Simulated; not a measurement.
# Collinear magnetic orders of NaFeO2, part 2 of 2

Wanted: the moments of NaFeO2 and the energy of each order that was tried.

Plane-wave spin-polarised DFT; first run at PBE with U = 4.5 eV on Fe d; each input names its own settings.

So far, largest site moment (μB): step 2 (start 1: ferro +) 3.89; step 3 (start 2: antiferro q=(0,1/2,1/2) +−) 3.83; step 4 (start 3: antiferro q=(0,0,1/2) +−) 3.83.

The database entry behind the starting cell differs from later determinations by our own check (an axis about 1.0 % short against later determinations), so it need not match the best structure at ambient conditions.

In doubt: couplings from runs with rigid moments are approximate, which bears on exchange couplings and what follows from them.

### 5. Start 4: antiferro q=(1/2,1/2,1/2) +−

Level of this step: PBE with U = 4.5 eV on Fe d; plane-wave spin-polarised DFT, collinear, PAW, self-consistent single point; PAW set soft_1.

The shells start from the occupation matrices of the lowest run so far, in the hope that the orders share one orbital state.

The cell is doubled to 8 atoms to hold this order.

This run holds the same structure in another cell (a 5.590 → 11.180 Å, b 5.590 → 10.765 Å, c 11.180 → 10.765 Å, α 31.3 → 16.1°, β 31.3 → 15.7°, γ 31.3 → 15.7°).

Input file input.yaml:

```yaml
crystal:
  lattice:
    - [3.0187377444, 1.7428690492, 10.622712926]
    - [0.0, 1.7428690492, 10.622712926]
    - [1.5093688722, -0.8714345247, 10.622712926]
  atoms:
    - { symbol: Na, position: [0.0, 0.0, 0.0] }
    - { symbol: Na, position: [0.5, 0.0, 0.0] }
    - { symbol: Fe, position: [0.75, 0.5, 0.5], spin: 4.0 }
    - { symbol: Fe, position: [0.25, 0.5, 0.5], spin: -4.0 }
    - { symbol: O, position: [0.611, 0.778, 0.778] }
    - { symbol: O, position: [0.111, 0.778, 0.778] }
    - { symbol: O, position: [0.889, 0.222, 0.222] }
    - { symbol: O, position: [0.389, 0.222, 0.222] }
magnetization:
  spin_polarized: true
kpoints:
  mp_grid: { grid: [5, 10, 10] }
hamiltonian:
  xc: pbe
  hubbard:
    occupation_matrices:
      a1_more:
        matrix:
          - [0.9959, 0.0, -0.0001, -0.0001, 0.0]
          - [0.0, 0.9919, 0.0, 0.0, 0.0044]
          - [-0.0001, 0.0, 0.9941, 0.0034, 0.0]
          - [-0.0001, 0.0, 0.0034, 0.9948, 0.0]
          - [0.0, 0.0044, 0.0, 0.0, 0.9942]
      a1_less:
        matrix:
          - [0.1071, 0.0, 0.0053, 0.0084, 0.0]
          - [0.0, 0.2324, 0.0, 0.0, -0.1002]
          - [0.0053, 0.0, 0.2082, -0.1067, 0.0]
          - [0.0084, 0.0, -0.1067, 0.1801, 0.0]
          - [0.0, -0.1002, 0.0, 0.0, 0.1926]
    sites:
      - { site: 2, l: d, u_eff: 4.5, starting_ns: [{ spin: up, occupation_matrix: a1_more }, { spin: down, occupation_matrix: a1_less }] }
      - { site: 3, l: d, u_eff: 4.5, starting_ns: [{ spin: up, occupation_matrix: a1_less }, { spin: down, occupation_matrix: a1_more }] }
    projectors: ortho-atomic
  pseudopotentials: { kind: paw, paw: { folder: soft_1 } }
scf:
  occupations: { method: fermi_dirac, width: 0.05 }
  lower_state_search: "off"
checkpoint:
  write: ground.run
  compress: false
  write_wavefunctions: false
  write_every: 100000
```

Started as:

```bash
$ dft run input.yaml --threads 4 --pin off --max-ram 8192MiB --backend cpu --events-out ev --progress --plain --runs-dir out
```

Numbers of over 12 decimals in the logs are rounded to 6 here.

Output:

```text
[...]
Crystal: 8 atoms, lattice volume = 83.833 Å³
Basis set: ecut = 420 eV, 1589 PW (Γ), FFT grids on a1−a3, a2−a3, a3
Bands: 50, of which v1, the nominal top of the filled ones, is band 37 counted from 1 (36 counted from 0)
Symmetry: 4 space group operations
k-points: 141 of 500
[...]
Starting moments: Σ|m| = 8 μB on 2 of 8 sites
[...]
Free energy (F): -14199.370676 eV
[...]
Internal energy: -14199.370675 eV  (E = F + TS)
E sigma→0 (E₀):  -14199.370675 eV
Entropy (-TS):   -0.000000 eV (-0.000 meV/atom)
Fermi energy:    10.688093 eV
[...]
--- Specified on-site occupations, and those of the state reported ---
  electrons in the specified blocks: 11.7826 specified, 11.7157 found
[...]
Occupation matrices written to <dir>
[key lines of the parts left out:]
SCF converged after 13 iterations
Magnetization: 0.0000 μB (37.0000 up, 37.0000 down)
```

Wall time 7.6 s (4 threads of Intel Xeon Platinum 8488C (Sapphire Rapids), shared host); peak memory 1.1 GiB.

The run ends antiferromagnetic, with moments up to 3.89 μB, 0.428 meV an atom below the first run in free energy.

### 6. Start 5: antiferro q=(0,1/2,1/2) +−

The same order again, its shells started from the orbital state of the lowest run.

input.yaml, the sections that differ from step 5:

```yaml
crystal:
  lattice:
    - [1.5093688722, 0.8714345246, 5.311356463]
    - [-3.0187377444, 1.7428690492, 10.622712926]
    - [-1.5093688722, -0.8714345247, 10.622712926]
  atoms:
    - { symbol: Na, position: [0.0, 0.0, 0.0] }
    - { symbol: Na, position: [0.0, 0.5, 0.0] }
    - { symbol: Fe, position: [0.5, 0.0, 0.5], spin: 4.0 }
    - { symbol: Fe, position: [0.5, 0.5, 0.5], spin: -4.0 }
    - { symbol: O, position: [0.778, 0.0, 0.778] }
    - { symbol: O, position: [0.778, 0.5, 0.778] }
    - { symbol: O, position: [0.222, 0.0, 0.222] }
    - { symbol: O, position: [0.222, 0.5, 0.222] }
kpoints:
  mp_grid: { grid: [10, 5, 10] }
# magnetization, hamiltonian, scf, checkpoint: as in step 5
```

Output:

```text
[...]
Crystal: 8 atoms, lattice volume = 83.833 Å³
Basis set: ecut = 420 eV, 1631 PW (Γ), FFT grids on a1, a2−a3, −2a1+a3
Bands: 50, of which v1, the nominal top of the filled ones, is band 37 counted from 1 (36 counted from 0)
Symmetry: 2 space group operations
k-points: 252 of 500
[...]
Starting moments: Σ|m| = 8 μB on 2 of 8 sites
[...]
Free energy (F): -14199.572846 eV
[...]
Internal energy: -14199.572846 eV  (E = F + TS)
E sigma→0 (E₀):  -14199.572846 eV
Entropy (-TS):   -0.000000 eV (-0.000 meV/atom)
Fermi energy:    10.737547 eV
[...]
--- Specified on-site occupations, and those of the state reported ---
  electrons in the specified blocks: 11.7826 specified, 11.7821 found
[...]
Occupation matrices written to <dir>
[key lines of the parts left out:]
SCF converged after 15 iterations
Magnetization: 0.0000 μB (37.0000 up, 37.0000 down)
```

Wall time 15 s (4 threads); peak memory 1.6 GiB.

The run ends antiferromagnetic, with moments up to 3.83 μB, 25.7 meV an atom below the first run in free energy.

It ends on the same state as the earlier run of this order.

### 7. Order 6, typed as ferro +

An open shell under U can end in several orbital states, so this order is run again from the occupation matrices of the lowest run so far.

Input file input.yaml:

```yaml
crystal:
  lattice:
    - [1.5093688722, 0.8714345246, 5.311356463]
    - [-1.5093688722, 0.8714345246, 5.311356463]
    - [0.0, -1.7428690493, 5.311356463]
  atoms:
    - { symbol: Na, position: [0.0, 0.0, 0.0] }
    - { symbol: Fe, position: [0.5, 0.5, 0.5], spin: 4.0 }
    - { symbol: O, position: [0.778, 0.778, 0.778] }
    - { symbol: O, position: [0.222, 0.222, 0.222] }
magnetization:
  spin_polarized: true
kpoints:
  mp_grid: { grid: [10, 10, 10] }
hamiltonian:
  xc: pbe
  hubbard:
    occupation_matrices:
      a1_more:
        matrix:
          - [0.9959, 0.0, -0.0001, -0.0001, 0.0]
          - [0.0, 0.9919, 0.0, 0.0, 0.0044]
          - [-0.0001, 0.0, 0.9941, 0.0034, 0.0]
          - [-0.0001, 0.0, 0.0034, 0.9948, 0.0]
          - [0.0, 0.0044, 0.0, 0.0, 0.9942]
      a1_less:
        matrix:
          - [0.1071, 0.0, 0.0053, 0.0084, 0.0]
          - [0.0, 0.2324, 0.0, 0.0, -0.1002]
          - [0.0053, 0.0, 0.2082, -0.1067, 0.0]
          - [0.0084, 0.0, -0.1067, 0.1801, 0.0]
          - [0.0, -0.1002, 0.0, 0.0, 0.1926]
    sites:
      - { site: 1, l: d, u_eff: 4.5, starting_ns: [{ spin: up, occupation_matrix: a1_more }, { spin: down, occupation_matrix: a1_less }] }
    projectors: ortho-atomic
  pseudopotentials: { kind: paw, paw: { folder: soft_1 } }
scf:
  occupations: { method: fermi_dirac, width: 0.05 }
  lower_state_search: "off"
checkpoint:
  write: ground.run
  compress: false
  write_wavefunctions: false
  write_every: 100000
```

Output:

```text
[...]
Crystal: 4 atoms, lattice volume = 41.917 Å³
Basis set: ecut = 420 eV, 803 PW (Γ), FFT grids on a1−a3, a2−a3, a3
Bands: 25, of which v1, the nominal top of the filled ones, is band 19 counted from 1 (18 counted from 0)
Symmetry: 4 space group operations
k-points: 282 of 1000
[...]
Starting moments: Σ|m| = 4 μB on 1 of 4 sites
[...]
Free energy (F): -7099.683625 eV
[...]
Internal energy: -7099.683625 eV  (E = F + TS)
E sigma→0 (E₀):  -7099.683625 eV
Entropy (-TS):   -0.000000 eV (-0.000 meV/atom)
Fermi energy:    10.684586 eV
[...]
--- Specified on-site occupations, and those of the state reported ---
  electrons in the specified blocks: 5.8913 specified, 5.8575 found
[...]
Occupation matrices written to <dir>
[key lines of the parts left out:]
SCF converged after 15 iterations
Magnetization: 5.0000 μB (21.0000 up, 16.0000 down)
```

It took 8.8 s on 4 threads; peak memory 0.77 GiB; 33 s of CPU time.

The run ends ferromagnetic, with moments up to 3.89 μB.

It ends on the same state as the earlier run of this order.

### 8. Ranking

Lowest of the starts tried; no proof of the ground state. Ranking, by row:

```
                 typed order        final state  order kept  energy over the lowest (meV an atom)  energy (meV a magnetic atom)  largest moment (μB)  net moment (μB a cell)  atoms
    antiferro q=(0,0,1/2) +-  antiferromagnetic         yes                                     0                             0                3.829                       0      8
  antiferro q=(0,1/2,1/2) +-  antiferromagnetic         yes                                 0.215                         0.859                3.829                       0      8
antiferro q=(1/2,1/2,1/2) +-  antiferromagnetic         yes                                 25.49                         101.9                3.888                       0      8
                     ferro +      ferromagnetic         yes                                 25.91                         103.7                3.888                       5      4
```

### 9. Against a Heisenberg model

Couplings from a run on the lowest state (rigid moments), the nearest shells, then any above a tenth of the largest J:

```
 pair  distance (Å)  mean J (meV)  range within the shell (meV)
Fe–Fe          3.02         -17.7                          0.44
Fe–Fe          5.23        -0.621                          0.14
Fe–Fe          5.59       -0.0177                             0
Fe–Fe          6.04         -1.04                         0.080
Fe–Fe          6.35        -0.113                             0
Fe–Fe          7.03       -0.0371                             0
Fe–Fe          7.99       0.00295                         0.035
Fe–Fe          8.23      -0.00719                             0
```

With E = −Σ J e·e over ordered pairs, summed pair by pair out to 11.58 Å, the orders cost (meV a magnetic atom):

```csv
typed order,self-consistent,from the couplings
"antiferro q=(0,0,1/2) +-",0.0,0.0
"antiferro q=(0,1/2,1/2) +-",0.9,3.1
"antiferro q=(1/2,1/2,1/2) +-",101.9,146.8
ferro +,103.7,149.5
```

### 10. Outcome

```json
{
  "lowest state found": "antiferromagnetic (typed antiferro q=(0,0,1/2) +−)",
  "largest site moment in that state": "3.83 μB",
  "net moment a cell in that state": "0 μB",
  "next state": "antiferromagnetic, 0.859 meV a magnetic atom higher"
}
```

Of the runs that finished, the antiferromagnetic state from the start «antiferro q=(0,0,1/2) +−» lies lowest, with moments up to 3.83 μB, 0.86 meV a magnetic atom below the next, another antiferromagnetic state. The two lowest states lie so close that the mesh, the functional or spin–orbit coupling could swap them. The moments on Fe change by no more than 2 % between the orders, so they keep their size. A coupling run on the lowest state with moments reads a negative rotation (-39 meV a cell at q = (0.14, -0.14, 0.00) of its cell, a point of a coarse mesh), so another order, collinear or not, may lie lower; for orders in the ranking the self-consistent energies outweigh this reading. The couplings rank the orders as the self-consistent runs do; the largest miss is 45.8 meV, on an order at 104 meV.

What this leaves open: Only 4 distinct collinear end states were compared; further patterns, canted and longer-period orders are not in the ranking. The cell is a database entry; whether it is the phase that this substance takes at low temperature was not checked, so the results belong to this structure alone. The program's own search for lower states was off in the run that this rests on.

[Logs and program files are shortened in this print: banners, set-up blocks, solver, clock and traceback lines can be left out without a mark of their own.]

[Logs are printed without paths, hosts, clocks, repeated set-up lines and the standing remarks that a program may print on its own settings, such as how far it seeks lower states.]

[Hosts, paths, dates, database ids (printed as entryN), source tags and the programs' standing remarks are cut or masked in the printed files.]

[Where a cell is said to come from a database of computed structures, the database is the Materials Project.]
